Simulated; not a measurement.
**Lattice dynamics of MoSe2 (P6_3/mmc)**

How does MoSe2 (P6_3/mmc) vibrate, and is this structure a minimum?

Program: an electronic-structure code. Level of theory: DFT PBE, scalar-relativistic, plane waves, PAW; PAW set soft_1. Results are calculated unless marked as measured.

The experiments to compare with:

“Emergence of superconductivity in (NH3)yMxMoSe2 (M: Li, Na and K)” (2016, pmc:4941414) reports for MoSe2, 2H hexagonal, by single-crystal XRD (crystal separated from a vapour-transport-grown agglomeration): lattice constant a (a of pristine MoSe2) 3.289 ± 0.007 Å [piece separated from a vapour-transport agglomeration; fairly large uncertainty]; lattice constant c (c of pristine MoSe2) 12.96 ± 0.03 Å [piece separated from a vapour-transport agglomeration; fairly large uncertainty].

For MoSe2, 2H (commercial single crystal, 300 K), “Raman Scattering with infrared excitation resonant with MoSe2 indirect band gap” (2022, arxiv:2208.02505) gives, by FTIR transmission, Tauc procedure: band gap (indirect gap from Tauc analysis of absorbance) 1.16 ± 0.02 eV [Tauc extrapolation of absorbance; indirect phonon-assisted edge, differs from the PL …].

“Molecular beam epitaxial growth of MoSe2 on graphite, CaF2 and graphene” (2014, arxiv:1412.5728) reports for MoSe2, 2H, by Raman, 488 nm (bulk MoSe2 reference, 300 K): Raman mode (E2g(1)) 286.1 cm⁻¹ [weak line in bulk; relatively high laser power, local heating possible].

Report form: the programs' logs are mostly left out.

The database entry behind the starting cell has ideal inner coordinates that were not refined, so it need not match the best structure at ambient conditions.

**1. The starting structure**

Symmetry: P6_3/mmc, No. 194, hexagonal system. The conventional cell has a = 3.288 Å, b = 3.288 Å, c = 12.900 Å, α = 90.00°, β = 90.00°, γ = 120.00°. Nearest to Mo lie 6 Se at 2.49 Å. Nearest to Se lie 3 Mo at 2.49 Å. Farther neighbours and most contacts between anions are not listed.

As a file:

```cif
data_structure
_symmetry_space_group_name_H-M 'P6_3/mmc'
_symmetry_Int_Tables_number 194
_cell_length_a 3.2880
_cell_length_b 3.2880
_cell_length_c 12.9000
_cell_angle_alpha 90.000
_cell_angle_beta 90.000
_cell_angle_gamma 120.000
_cell_volume 120.78
loop_
_atom_site_label
_atom_site_type_symbol
_atom_site_symmetry_multiplicity
_atom_site_Wyckoff_symbol
_atom_site_fract_x
_atom_site_fract_y
_atom_site_fract_z
_atom_site_occupancy
Mo1 Mo 2 c 0.33333 0.66667 0.25000 1
Se1 Se 4 f 0.33333 0.66667 0.62500 1
```

**2. Rough relaxation**

The start is far from rest, so a relaxation with loose tolerances brings it close first.

input.yaml

```yaml
crystal:
  lattice:
    - [3.288, 0.0, 0.0]
    - [-1.644, 2.8474915276, 0.0]
    - [0.0, 0.0, 12.9]
  atoms:
    - { symbol: Mo, position: [0.3333333333, 0.6666666667, 0.25] }
    - { symbol: Mo, position: [0.6666666667, 0.3333333333, 0.75] }
    - { symbol: Se, position: [0.3333333333, 0.6666666667, 0.625] }
    - { symbol: Se, position: [0.6666666667, 0.3333333333, 0.125] }
    - { symbol: Se, position: [0.3333333333, 0.6666666667, 0.875] }
    - { symbol: Se, position: [0.6666666667, 0.3333333333, 0.375] }
kpoints:
  mp_grid: { grid: [9, 9, 2] }
hamiltonian:
  xc: pbe
  pseudopotentials: { kind: paw, paw: { folder: soft_1 } }
scf:
  occupations: { method: gaussian, width: 0.1 }
output:
  forces: true
  stress: true
  eigenvalues: true
relax:
  adjacent_minimum: "off"
  f_tol: 0.05
  max_steps: 80
  cell: { stress_tol: 0.5 }
```

Run with:

```bash
dft run input.yaml --threads 4 --pin off --max-ram 15360MiB --backend cpu --events-out ev --progress --plain --runs-dir out
```

Wall time 16 s (4 threads of Arm Neoverse V2, shared host); peak memory 0.57 GiB.

Relaxation path:

```csv
step,energy less that of the first step (eV),largest force component (eV/Å),pressure (GPa),volume (Å³)
1,0.0000,1.1002,8.02,120.78
2,-0.1390,0.7566,-3.30,129.81
3,-0.2046,0.1582,-0.72,136.42
4,-0.2333,0.0373,0.41,133.67
5,-0.2354,0.0260,0.26,134.88
6,-0.2376,0.0136,0.08,137.73
7,-0.2424,0.0121,0.12,137.73
```

The log counts 1 steps on a newly chosen plane-wave basis, not all of them marked here; energy and pressure can jump at such steps.

The run keeps the 24 symmetry operations that it works with, so distortions that break them were not tested.

```csv
"conventional cell, symmetrised",before,after,change
a (Å),3.288,3.321,+1.0 %
b (Å),3.288,3.321,+1.0 %
c (Å),12.900,14.419,+11.8 %
volume (Å³/atom),20.13,22.96,+14.0 %
```

The atoms that moved most (Å, as changes of fractional coordinates times the final cell):

```csv
atom,dx,dy,dz,length
Se5,0.000,0.000,-0.135,0.135
Se6,0.000,0.000,-0.135,0.135
Se4,0.000,0.000,0.135,0.135
Se3,0.000,0.000,0.135,0.135
```

The relaxed structure:

```xyz
6
Lattice="3.3211 0.0000 0.0000 -1.6606 2.8762 0.0000 0.0000 0.0000 14.4191" Properties=species:S:1:pos:R:3 pbc="T T T"
Mo    0.0000    1.9174    3.6048
Mo    1.6606    0.9587   10.8143
Se    0.0000    1.9174    9.1469
Se    1.6606    0.9587    1.9373
Se    0.0000    1.9174   12.4818
Se    1.6606    0.9587    5.2722
```

Numbers from this step:

| Property | Result |
| --- | --- |
| pressure | 0.1171 GPa |
| gap on the k-mesh | 1.356 eV |
| volume per atom | 22.96 Å³ |
| direct gap on mesh | 1.414 eV |

In this step the volume went from 20.13 to 22.96 Å³/atom.

**3. Relaxation**

Harmonic phonons are second derivatives at a point where the forces vanish, and they are wanted at zero stress, so atoms and cell are relaxed first.

input.yaml

```yaml
crystal:
  lattice:
    - [3.321110035, 0.0, 0.0]
    - [-1.6605550175, 2.876165659, 0.0]
    - [0.0, 0.0, 14.419101355]
  atoms:
    - { symbol: Mo, position: [0.3333333333, 0.6666666667, 0.25] }
    - { symbol: Mo, position: [0.6666666667, 0.3333333333, 0.75] }
    - { symbol: Se, position: [0.3333333333, 0.6666666667, 0.63435719] }
    - { symbol: Se, position: [0.6666666667, 0.3333333333, 0.13435719] }
    - { symbol: Se, position: [0.3333333333, 0.6666666667, 0.86564281] }
    - { symbol: Se, position: [0.6666666667, 0.3333333333, 0.36564281] }
kpoints:
  mp_grid: { grid: [9, 9, 2] }
hamiltonian:
  xc: pbe
  pseudopotentials: { kind: paw, paw: { folder: soft_1 } }
scf:
  occupations: { method: gaussian, width: 0.02 }
output:
  forces: true
  stress: true
  eigenvalues: true
  write_density: true
  write_potential: true
  elf: true
  volumetric_format: npy
relax:
  adjacent_minimum: "off"
  f_tol: 0.005
  max_steps: 80
  cell: { stress_tol: 0.05 }
```

The job ended after 15 s (4 threads; peak memory 0.58 GiB).

Relaxation path:

```csv
step,energy less that of the first step (eV),largest force component (eV/Å),pressure (GPa),volume (Å³)
1,0.0000,0.0121,0.12,137.73
2,-0.0005,0.0153,-0.01,138.40
3,-0.0014,0.0074,-0.17,141.39
4,-0.0018,0.0036,0.11,143.71
5,-0.0018,0.0044,0.03,143.81
6,-0.0027,0.0040,0.03,143.81
```

The log counts 1 steps on a newly chosen plane-wave basis, not all of them marked here; energy and pressure can jump at such steps.

The run keeps the 24 symmetry operations that it works with, so distortions that break them were not tested.

```csv
"conventional cell, symmetrised",before,after,change
a (Å),3.321,3.320,-0.0 %
b (Å),3.321,3.320,-0.0 %
c (Å),14.419,15.063,+4.5 %
volume (Å³/atom),22.96,23.97,+4.4 %
```

The atoms that moved most (Å, as changes of fractional coordinates times the final cell):

```csv
atom,dx,dy,dz,length
Se3,0.000,0.000,0.073,0.073
Se6,0.000,0.000,-0.073,0.073
Se4,0.000,0.000,0.073,0.073
Se5,0.000,0.000,-0.073,0.073
```

The relaxed structure:

```cif
data_structure
_symmetry_space_group_name_H-M 'P 1'
_symmetry_Int_Tables_number 1
_cell_length_a 3.3203
_cell_length_b 3.3203
_cell_length_c 15.0629
_cell_angle_alpha 90.000
_cell_angle_beta 90.000
_cell_angle_gamma 120.000
_cell_volume 143.81
loop_
_atom_site_label
_atom_site_type_symbol
_atom_site_fract_x
_atom_site_fract_y
_atom_site_fract_z
_atom_site_occupancy
Mo1 Mo 0.33333 0.66667 0.25000 1
Mo2 Mo 0.66667 0.33333 0.75000 1
Se3 Se 0.33333 0.66667 0.63923 1
Se4 Se 0.66667 0.33333 0.13923 1
Se5 Se 0.33333 0.66667 0.86077 1
Se6 Se 0.66667 0.33333 0.36077 1
```

Numbers from this step:

* pressure: 0.02682 GPa
* gap on the k-mesh: 1.428 eV
* volume per atom: 23.97 Å³
* direct gap on mesh: 1.428 eV

Valence density in the ac plane at fractional y = 0.333, with atoms of Mo and Se within 0.2 Å of it. It is the smooth field of the valence electrons, not physical close to the nuclei.

Ten steps, logarithmic in the rise over the least value, from '_' (0 e/Å³) to '@' (39 e/Å³), each cell a mean:
```
__________________________________
__________________________________
..............____________________
..................____________....
................::::--------::....
....______....::==++******++++--::
....____......::--==++++++++==--::
....................::::::::......
................________________..
__..........______________________
__________________________________
__________________________________
__________________________________
________________..............____
..__________....::==**####++--::..
....______....::--++%%@@@@##==::::
..................::::----::::....
....::::::........................
..................................
....______......::--==++++==::::..
....______....::--++%%@@@@##==::::
____________....::--==++++==::....
____________________........______
__________________________________
```
Columns run along a (3.3 Å), rows up along c (15.1 Å). Atoms in or near the plane, at fractional coordinates: Mo at (0.67, 0.75), Se at (0.67, 0.14), Se at (0.67, 0.36).

ELF in the ac plane at fractional y = 0.333, with atoms of Mo and Se within 0.2 Å of it. It is the smooth field of the valence electrons, not physical close to the nuclei.

Ten even steps from '_' (0.01) to '@' (0.88), each cell a mean:
```
__....::....______________________
++**####****==::..____________..--
####%%%%%%##**++--::..__....::==++
##############++==--::::::::--==**
==++******++==----====++++==------
::::------::::==######++**####**--
::----==--::::--++##########**++--
++**####****++==------------::--==
##############**==--::....::--++**
**##%%%%%%##**==::..________..--++
--++++**++==--..______________..::
__________________________________
____________..::==++******++==--::
++::______--**%%@@@@@@@@@@@@@@@@##
##==....::++##%%%%%%**++**##%%%%%%
##++::::--++##%%%%++--..::==**%%%%
==::......--++**######****######**
::::------::::::::------------::::
::::::::::::::--==============----
++--::..::==**##%%##**++++**##%%##
##++::..--**##%%%%++::....--**%%%%
**--..__..==##%%@@@@%%%%%%%%@@@@%%
--..______::==##%%@@@@@@@@@@@@%%**
________________..::--------::..__
```
Columns run along a (3.3 Å), rows up along c (15.1 Å). Atoms in or near the plane, at fractional coordinates: Mo at (0.67, 0.75), Se at (0.67, 0.14), Se at (0.67, 0.36).

Electrostatic potential energy in the ac plane at fractional y = 0.333, with atoms of Mo and Se within 0.2 Å of it. With pseudopotentials it is smooth inside the atoms' cores, unlike the true potential.

Values in eV, 24 rows by 14 columns, each cell a mean:
```
 14  14  14  14  14  14  14  14  14  14  14  14  14  14
 12  12  12  12  12  13  13  13  14  14  14  14  13  13
  8   5   3   4   6   9  11  12  13  13  13  13  12  10
  6   2   0   1   3   7   9  10  10  10  10  10  10   9
  7   8   8   8   8   6   1  -7 -15 -18 -17 -12  -3   4
  4   8  10  10   6  -4 -22 -35 -37 -37 -37 -37 -31 -12
  5   9  10  10   7  -1 -16 -30 -36 -36 -36 -34 -24  -7
  7   7   6   6   7   7   5   2  -2  -5  -4   0   4   7
  5   2  -1   0   3   7  10  11  11  12  11  11  11   9
  9   8   7   7   8  10  12  13  13  13  13  13  12  11
 13  13  13  13  13  13  14  14  14  14  14  14  14  13
 14  14  14  14  14  14  14  14  14  14  14  14  14  14
 14  14  14  14  14  14  14  14  13  13  13  14  14  14
 13  13  13  13  13  12  10   7   4   3   4   6   9  11
  9  11  12  12  10   5  -4  -6   0   5   3  -3  -6   0
  7  10  11  11   9   2  -8  -5   7  11  10   2  -8  -4
  7   7   6   6   7   6   3  -1  -4  -4  -4  -3   1   5
  2  -2  -5  -5  -1   4   7   9   9  10  10   9   8   6
  4   0  -2  -1   2   5   7   8   7   7   7   8   8   7
  8   9   9   9   8   5  -1  -6  -5  -4  -4  -6  -4   3
  7  10  12  11   9   1  -8  -3  10  14  13   4  -8  -5
 10  12  13  12  11   7   1  -4  -4  -2  -2  -5  -3   4
 13  14  14  14  13  13  12  11  10   9   9  10  11  12
 14  14  14  14  14  14  14  14  14  14  14  14  14  14
```
Columns run along a (3.3 Å; values clipped at the 3rd and 97th percentile), rows up along c (15.1 Å). Atoms in or near the plane, at fractional coordinates: Mo at (0.67, 0.75), Se at (0.67, 0.14), Se at (0.67, 0.36).

In this step the volume went from 22.96 to 23.97 Å³/atom.

**4. Relaxing to small forces for the phonons**

Phonons need a cell at rest on their own settings, so the relaxation is repeated with tight tolerances on forces and stress, using the mesh and the filling of the phonon run that follows.

input.yaml

```yaml
crystal:
  lattice:
    - [3.3202878138, 0.0, 0.0]
    - [-1.6601439069, 2.8754535947, 0.0]
    - [0.0, 0.0, 15.0629393573]
  atoms:
    - { symbol: Mo, position: [0.3333333333, 0.6666666667, 0.25] }
    - { symbol: Mo, position: [0.6666666667, 0.3333333333, 0.75] }
    - { symbol: Se, position: [0.3333333333, 0.6666666667, 0.6392281415] }
    - { symbol: Se, position: [0.6666666667, 0.3333333333, 0.1392281415] }
    - { symbol: Se, position: [0.3333333333, 0.6666666667, 0.8607718585] }
    - { symbol: Se, position: [0.6666666667, 0.3333333333, 0.3607718585] }
kpoints:
  mp_grid: { grid: [9, 9, 2] }
hamiltonian:
  xc: pbe
  pseudopotentials: { kind: paw, paw: { folder: soft_1 } }
scf:
  occupations: { method: fixed }
output:
  forces: true
  stress: true
  eigenvalues: true
relax:
  adjacent_minimum: "off"
  f_tol: 0.001
  max_steps: 60
  cell: { stress_tol: 0.01 }
```

The job ended after 17 s (4 threads; peak memory 0.59 GiB).

The steps of the relaxation:

```csv
step,energy less that of the first step (eV),largest force component (eV/Å),pressure (GPa),volume (Å³)
1,0.0000,0.0040,0.03,143.81
2,0.0000,0.0042,-0.02,143.87
3,0.0000,0.0003,0.00,143.90
4,0.0000,0.0010,0.01,143.94
5,0.0000,0.0002,0.00,144.08
6,0.0001,0.0004,0.00,144.43
7,0.0000,0.0004,0.00,144.43
```

The log counts 1 steps on a newly chosen plane-wave basis, not all of them marked here; energy and pressure can jump at such steps.

The run keeps the 24 symmetry operations that it works with, so distortions that break them were not tested.

```csv
"conventional cell, symmetrised",before,after,change
a (Å),3.320,3.320,+0.0 %
b (Å),3.320,3.320,+0.0 %
c (Å),15.063,15.126,+0.4 %
volume (Å³/atom),23.97,24.07,+0.4 %
```

Numbers from this step:

```
pressure           : 0.001254 GPa
gap on the k-mesh  : 1.429 eV
volume per atom    : 24.07 Å³
direct gap on mesh : 1.429 eV
```

The largest force component left is 0.39 meV/Å and the pressure is 0.001 GPa, within the tolerances set. The cell now holds 24.07 Å³/atom.

**5. Zone-centre response**

The zone centre is the only wavevector solved here; it holds the modes that light can see, as far as symmetry allows. No field response is asked.

input.yaml, the sections that differ from step 4:

```yaml
crystal:
  lattice:
    - [3.3204468077, 0.0, 0.0]
    - [-1.6602234039, 2.8755912874, 0.0]
    - [0.0, 0.0, 15.1263962717]
  atoms:
    - { symbol: Mo, position: [0.3333333333, 0.6666666667, 0.25] }
    - { symbol: Mo, position: [0.6666666667, 0.3333333333, 0.75] }
    - { symbol: Se, position: [0.3333333333, 0.6666666667, 0.6396807637] }
    - { symbol: Se, position: [0.6666666667, 0.3333333333, 0.1396807637] }
    - { symbol: Se, position: [0.3333333333, 0.6666666667, 0.8603192363] }
    - { symbol: Se, position: [0.6666666667, 0.3333333333, 0.3603192363] }
output:
  eigenvalues: true
phonons:
  method: dfpt
# kpoints, hamiltonian, scf: as in step 4
# relax: removed
```

Elapsed: 50 s, on 4 threads; peak memory 1.5 GiB; 3.2 min of CPU time.

Numbers from this step:

```yaml
sum_rule_residual_before_enforcement: 4.27e-5 eV/Å²
point_group: 6/mmm
highest_optical_mode_at_the_zone_centre_no_lo_to_term: 343.2 cm⁻¹
lowest_optical_zone_centre_mode: 5.08 cm⁻¹
```

Without the LO-TO term. Patterns of degenerate modes are one choice out of their space. Modes at Γ, with each element's share of the kinetic energy:

```csv
mode,frequency (cm⁻¹),symmetry,Mo %,Se %
1,0.0,acoustic,38,62
2,0.0,acoustic,38,62
3,0.0,acoustic,38,62
4,5.1,E2g,38,62
5,5.1,E2g,38,62
6,7.6,B1g,38,62
7,162.2,not assigned,0,100
8,162.2,not assigned,0,100
9,162.2,not assigned,0,100
10,162.2,not assigned,0,100
11,234.8,not assigned,0,100
12,234.8,not assigned,0,100
13,277.0,E1u,62,38
14,277.0,E1u,62,38
15,277.1,E2g,62,38
16,277.1,E2g,62,38
17,342.4,A2u,62,38
18,343.2,B1g,62,38
```

Displacements in mode 9 (162.2 cm⁻¹), the largest set to 1:
```
Mo1  0.00  0.00  0.00
Mo2  0.00  0.00  0.00
Se3  0.03  1.00  0.00
Se4  0.03  1.00  0.00
Se5 -0.03 -1.00  0.00
Se6 -0.03 -1.00  0.00
```

Displacements in mode 11 (234.8 cm⁻¹), the largest set to 1:
```
Mo1  0.00  0.00  0.00
Mo2  0.00  0.00  0.00
Se3  0.00  0.00  1.00
Se4  0.00  0.00 -1.00
Se5  0.00  0.00 -1.00
Se6  0.00  0.00  1.00
```

Before it was imposed, the acoustic sum rule was missed by 4.3e-5 eV/Å². Small misses are needed for a sound result but don't prove that mesh and cutoff are converged. The lowest optical mode is real, 5.1 cm⁻¹.

**6. What came out**

```yaml
space_group_after_relaxation_within_0p01_a: P6_3/mmc
volume_per_atom: 24.1 Å³
gap_on_the_k_mesh: 1.43 eV
highest_optical_mode_at_the_zone_centre_no_lo_to_term: 343 cm⁻¹
lowest_optical_zone_centre_mode: 5.1 cm⁻¹
imaginary_modes_at_gamma_the_only_wavevector_solved: none
```

**Reading.** The structure is stable against zone-centre distortions, since no mode there is imaginary; other wavevectors were not solved, so zone-boundary instabilities are untested. Without the field, the optical modes at Γ span 5 to 343 cm⁻¹. No dispersion was computed. An optical mode within 15 cm⁻¹ of zero is at the mercy of small errors in the force constants, and even its sign is uncertain. These are harmonic frequencies at zero temperature: anharmonic shifts, linewidths and thermal expansion are left out.

Computed beside measured:

```
                 quantity  measured  PBE, PAW; PAW set soft_1
   lattice constant a (Å)     3.289            3.320 (+1.0 %)
   lattice constant c (Å)     12.96          15.126 (+16.7 %)
band gap (least gap) (eV)      1.16           1.43 (+0.27 eV)
Raman mode, E2g(1) (cm⁻¹)     286.1              277 (-3.2 %)
```

Measured values from pmc:4941414 (2016), arxiv:2208.02505 (2022) and arxiv:1412.5728 (2014).

Verdict: The lattice constant a is off by +1.0 %: fair agreement. The lattice constant c is off by +16.7 %: a clear miss. The band gap is off by +0.27 eV: fair agreement. An optical gap can lie under the band gap by the exciton's binding. Zero-point and thermal motion shift the measured gap. The Raman mode is off by -3.2 %: fair agreement. The grades are ours: good and fair within 0.7 and 1.5 % for the lattice constant a, 0.8 and 2 % for the lattice constant c and 3 and 7 % for the Raman mode. 1 further measured lines are left out: they lack a usable label, or no computed mode of their label or degeneracy could be paired (by label, or within 15 % without labels). For lattice constants and Raman mode the calculation has a static lattice, without zero-point motion or thermal expansion (measured at up to 300 K). As a rule both would widen the computed cell, so the excess over experiment is if anything larger than shown.

[Logs are printed without paths, hosts, clocks, repeated set-up lines and the standing remarks that a program may print on its own settings, such as how far it seeks lower states.]

[Hosts, paths, dates, database ids (printed as entryN), source tags and the programs' standing remarks are cut or masked in the printed files.]
